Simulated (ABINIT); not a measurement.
**Be2C (Fm-3m): G0W0 in ABINIT against the wavefunction cutoff in GW**

Aim: move the wavefunction cutoff in GW of a G0W0 run on Be2C (Fm-3m) over a wide range.

Main program and level: ABINIT 10.8.3; PBE and many-body steps on it, plane waves.

Most raw output is cut from this account.

The database entry behind the starting cell differs from later determinations by our own check (0.1 to 0.3 % short, probably kX units), so it need not match the best structure at ambient conditions.

## 1. Set-up

It takes space group Fm-3m (No. 225, cubic). The conventional cell has a = 4.330 Å, b = 4.330 Å, c = 4.330 Å, α = 90.00°, β = 90.00°, γ = 90.00°. Be has 4 C at 1.87 Å nearest. C has 8 Be at 1.87 Å nearest. Farther neighbours are not listed.

The cell and positions come from the Crystallography Open Database and are kept as given unless a step says otherwise.

## 2. Screening, 4×4×4 mesh, 21 bands, screening to 130.6 eV

This step: ABINIT 10.8.3; RPA screening on PBE, plane waves, norm-conserving pseudopotentials.

The RPA dielectric matrix is built and inverted for each q.

Contents of run.abi:

```
acell 3*1.0 Angstrom
rprim 
  -0.000000000000 2.165000000000 2.165000000000
  2.165000000000 0.000000000000 2.165000000000
  2.165000000000 2.165000000000 -0.000000000000
ntypat 2
znucl 4 6
natom 3
typat 1 1 2
xred 
  0.250000000000 0.250000000000 0.250000000000
  0.750000000000 0.750000000000 0.750000000000
  0.000000000000 0.000000000000 0.000000000000
pp_dirpath "pseudos"
pseudos "Be.upf, C.upf"
ecut 38
ngkpt 4 4 4
nshiftk 1
shiftk 0 0 0
kptopt 1
chksymbreak 0
istwfk *1
occopt 1
irdwfk 1
optdriver 3
nband 21
ecuteps 4.8
inclvkb 2
awtr 1
symchi 1
ecutwfn 11.4
indata_prefix "in"
outdata_prefix "out"
tmpdata_prefix "tmp"
```

Started as:

```console
$ OMP_NUM_THREADS=1 mpirun -n 4 abinit run.abi > log
```

Elapsed: 1.5 s, on 4 MPI ranks of Arm Neoverse V2, shared host; peak memory 0.07 GiB.

This step gave:

| Quantity | Value |
| --- | --- |
| ε∞ with local fields, on this mesh, along the program's q direction | 8.277 |
| the same without local fields | 9.047 |
| plasma frequency | 28.32 eV |
| plane waves in the screening matrix | 65 |

Local fields lower ε∞ by 9 %. On a Γ-centred mesh this coarse the value itself is usually too large, while a short band sum pulls it down.

## 3. 11.4 Ha

This step: G0W0 on PBE, plane waves, norm-conserving pseudopotentials.

run.abi, as its differences from that of step 2:

```diff
@@ -24,8 +24,17 @@
 irdwfk 1
-optdriver 3
+optdriver 4
 nband 21
+gwcalctyp 0
+ecutsigx 11.4
+symsigma 1
+nkptgw 2
+kptgw 
+  0.0000000000 0.0000000000 0.0000000000
+  0.5000000000 0.5000000000 0.0000000000
+bdgw 
+  4 9
+  5 8
 ecuteps 4.8
-inclvkb 2
-awtr 1
-symchi 1
+irdscr 1
+ppmodel 1
 ecutwfn 11.4
```

It took 1.5 s on 4 MPI ranks; peak memory 0.07 GiB.

Numbers from this step:

| Property | Result |
| --- | --- |
| G0W0 gap on the points computed | 1.574 eV |
| starting gap on the mesh | 1.174 eV |
| k of the valence top | 0, 0, 0 |
| k of the conduction bottom | 0.5, 0.5, 0 |
| Z at the valence top | 0.81 |
| Z at the conduction bottom | 0.83 |
| least direct G0W0 gap on the computed points | 5.174 eV |

## 4. Screening, 4×4×4 mesh, 21 bands, screening to 130.6 eV

This step: RPA screening on PBE, plane waves, norm-conserving pseudopotentials.

run.abi, as its differences from that of step 3:

```diff
@@ -24,18 +24,9 @@
 irdwfk 1
-optdriver 4
+optdriver 3
 nband 21
-gwcalctyp 0
-ecutsigx 11.4
-symsigma 1
-nkptgw 2
-kptgw 
-  0.0000000000 0.0000000000 0.0000000000
-  0.5000000000 0.5000000000 0.0000000000
-bdgw 
-  4 9
-  5 8
 ecuteps 4.8
-irdscr 1
-ppmodel 1
-ecutwfn 11.4
+inclvkb 2
+awtr 1
+symchi 1
+ecutwfn 19
 indata_prefix "in"
```

Elapsed: 1.8 s, on 4 MPI ranks; peak memory 0.07 GiB.

Numbers from this step:

| Quantity | Value |
| --- | --- |
| ε∞ with local fields, on this mesh, along the program's q direction | 8.245 |
| the same without local fields | 9.016 |
| plasma frequency | 28.53 eV |
| plane waves in the screening matrix | 65 |

## 5. 19 Ha

The self-energy is evaluated for the states that the input lists, and the levels follow from it, in one-shot runs by the linearised quasiparticle equation.

This step: G0W0 on PBE, plane waves, norm-conserving pseudopotentials.

run.abi, as its differences from that of step 4:

```diff
@@ -24,8 +24,17 @@
 irdwfk 1
-optdriver 3
+optdriver 4
 nband 21
+gwcalctyp 0
+ecutsigx 19
+symsigma 1
+nkptgw 2
+kptgw 
+  0.0000000000 0.0000000000 0.0000000000
+  0.5000000000 0.5000000000 0.0000000000
+bdgw 
+  4 9
+  5 8
 ecuteps 4.8
-inclvkb 2
-awtr 1
-symchi 1
+irdscr 1
+ppmodel 1
 ecutwfn 19
```

Elapsed: 1.6 s, on 4 MPI ranks; peak memory 0.08 GiB.

This step gave:

```yaml
g0w0_gap_on_the_points_computed: 1.597 eV
starting_gap_on_the_mesh: 1.174 eV
k_of_the_valence_top: 0, 0, 0
k_of_the_conduction_bottom: 0.5, 0.5, 0
z_at_the_valence_top: 0.809
z_at_the_conduction_bottom: 0.83
least_direct_g0w0_gap_on_the_computed_points: 5.156 eV
```

The gap on the mesh goes from 1.17 eV to 1.60 eV, a correction of +0.42 eV.

## 6. Screening, 4×4×4 mesh, 21 bands, screening to 130.6 eV

This step: RPA screening on PBE, plane waves, norm-conserving pseudopotentials.

run.abi, as its differences from that of step 5:

```diff
@@ -24,18 +24,9 @@
 irdwfk 1
-optdriver 4
+optdriver 3
 nband 21
-gwcalctyp 0
-ecutsigx 19
-symsigma 1
-nkptgw 2
-kptgw 
-  0.0000000000 0.0000000000 0.0000000000
-  0.5000000000 0.5000000000 0.0000000000
-bdgw 
-  4 9
-  5 8
 ecuteps 4.8
-irdscr 1
-ppmodel 1
-ecutwfn 19
+inclvkb 2
+awtr 1
+symchi 1
+ecutwfn 28.5
 indata_prefix "in"
```

Wall time 1.7 s (4 MPI ranks); peak memory 0.08 GiB.

This step gave:

```
ε∞ with local fields, on this mesh, along the program's q direction : 8.236
the same without local fields                                       : 9.007
plasma frequency                                                    : 28.55 eV
plane waves in the screening matrix                                 : 65
```

## 7. 28.5 Ha

This step: G0W0 on PBE, plane waves, norm-conserving pseudopotentials.

run.abi, as its differences from that of step 6:

```diff
@@ -24,8 +24,17 @@
 irdwfk 1
-optdriver 3
+optdriver 4
 nband 21
+gwcalctyp 0
+ecutsigx 28.5
+symsigma 1
+nkptgw 2
+kptgw 
+  0.0000000000 0.0000000000 0.0000000000
+  0.5000000000 0.5000000000 0.0000000000
+bdgw 
+  4 9
+  5 8
 ecuteps 4.8
-inclvkb 2
-awtr 1
-symchi 1
+irdscr 1
+ppmodel 1
 ecutwfn 28.5
```

It took 1.6 s on 4 MPI ranks; peak memory 0.09 GiB; 6.1 s of CPU time.

This step gave:

```yaml
g0w0_gap_on_the_points_computed: 1.604 eV
starting_gap_on_the_mesh: 1.174 eV
k_of_the_valence_top: 0, 0, 0
k_of_the_conduction_bottom: 0.5, 0.5, 0
least_direct_g0w0_gap_on_the_computed_points: 5.145 eV
```

Against the run before, the gap moves by +0.007 eV.

## 8. Screening, 4×4×4 mesh, 21 bands, screening to 130.6 eV

This step: RPA screening on PBE, plane waves, norm-conserving pseudopotentials.

run.abi, as its differences from that of step 7:

```diff
@@ -24,18 +24,8 @@
 irdwfk 1
-optdriver 4
+optdriver 3
 nband 21
-gwcalctyp 0
-ecutsigx 28.5
-symsigma 1
-nkptgw 2
-kptgw 
-  0.0000000000 0.0000000000 0.0000000000
-  0.5000000000 0.5000000000 0.0000000000
-bdgw 
-  4 9
-  5 8
 ecuteps 4.8
-irdscr 1
-ppmodel 1
-ecutwfn 28.5
+inclvkb 2
+awtr 1
+symchi 1
 indata_prefix "in"
```

Elapsed: 2.3 s, on 4 MPI ranks; peak memory 0.09 GiB.

This step gave:

| Property | Result |
| --- | --- |
| ε∞ with local fields, on this mesh, along the program's q direction | 8.236 |
| the same without local fields | 9.006 |
| plasma frequency | 28.55 eV |
| plane waves in the screening matrix | 65 |

## 9. 38 Ha

This step: G0W0 on PBE, plane waves, norm-conserving pseudopotentials.

run.abi, as its differences from that of step 8:

```diff
@@ -24,8 +24,17 @@
 irdwfk 1
-optdriver 3
+optdriver 4
 nband 21
+gwcalctyp 0
+ecutsigx 38
+symsigma 1
+nkptgw 2
+kptgw 
+  0.0000000000 0.0000000000 0.0000000000
+  0.5000000000 0.5000000000 0.0000000000
+bdgw 
+  4 9
+  5 8
 ecuteps 4.8
-inclvkb 2
-awtr 1
-symchi 1
+irdscr 1
+ppmodel 1
 indata_prefix "in"
```

Wall time 1.9 s (4 MPI ranks); peak memory 0.12 GiB.

This step gave:

```
G0W0 gap on the points computed              : 1.606 eV
starting gap on the mesh                     : 1.174 eV
k of the valence top                         : 0, 0, 0
k of the conduction bottom                   : 0.5, 0.5, 0
least direct G0W0 gap on the computed points : 5.142 eV
```

Against the run before, the gap moves by +0.002 eV.

## 10. The runs together

Times are wall times on 4 MPI ranks of Arm Neoverse V2, shared host, good to a factor of about two. A run's time includes the screening step that it read.

| run | mesh | bands | screening cutoff (eV) | DFT gap (eV) | gap on the mesh (eV) | direct (eV) | ε∞ used | time |
| --- | --- | --- | --- | --- | --- | --- | --- | --- |
| 11.4 Ha | 4×4×4 | 21 | 130.6 | 1.174 | 1.574 | 5.174 | 8.28 | 3 s |
| 19 Ha | 4×4×4 | 21 | 130.6 | 1.174 | 1.597 | 5.156 | 8.25 | 3.3 s |
| 28.5 Ha | 4×4×4 | 21 | 130.6 | 1.174 | 1.604 | 5.145 | 8.24 | 3.3 s |
| 38 Ha | 4×4×4 | 21 | 130.6 | 1.174 | 1.606 | 5.142 | 8.24 | 4.2 s |

## 11. Summary of results

| Property | Result |
| --- | --- |
| 11.4 Ha | 1.574 eV |
| 19 Ha | 1.597 eV |
| 28.5 Ha | 1.604 eV |
| 38 Ha | 1.606 eV |
| known limits | not at the basis limit; coarse k mesh |

The setting moved: wavefunction cutoff in GW. From 11.4 Ha to 38 Ha the gap moves by +0.03 eV. It holds to 0.03 eV from 19 Ha on. Bands and screening cutoff are coupled, so a series along one setting does not show full convergence. The exchange cutoff follows the wavefunction cutoff here. Bands and cutoff are finite, so the gap is not at the basis limit. The miss can reach some tenths of an eV and take either sign; the mesh is an error of its own. In the G0W0 runs levels were corrected at 2 k points alone, so a gap called «on the mesh» is the least over those, and an edge elsewhere would be missed. The 4×4×4 mesh is coarse for this cell, which bears on the long-range parts of exchange and screening.

[Paths, hosts, dates, memory and timing lines, banners, echoed tables and standing remarks are left out of the program output.]

[Logs are printed without paths, hosts, clocks, repeated set-up lines and the standing remarks that a program may print on its own settings, such as how far it seeks lower states.]

[Runs of the session that timed out or met a known fault of the program may be left out.]

[Hosts, paths, dates, database ids (printed as entryN), source tags and the programs' standing remarks are cut or masked in the printed files.]

[G0W0 gaps are taken among the corrected bands and points alone; a level outside them can change the order at an edge.]

[Where the unnamed code stands beside ABINIT at settings called matched, ABINIT's density can come from a denser mesh and the files from another edition; pairs whose starting gaps differed by over 0.03 eV were left out, so agreement reads better than it is.]
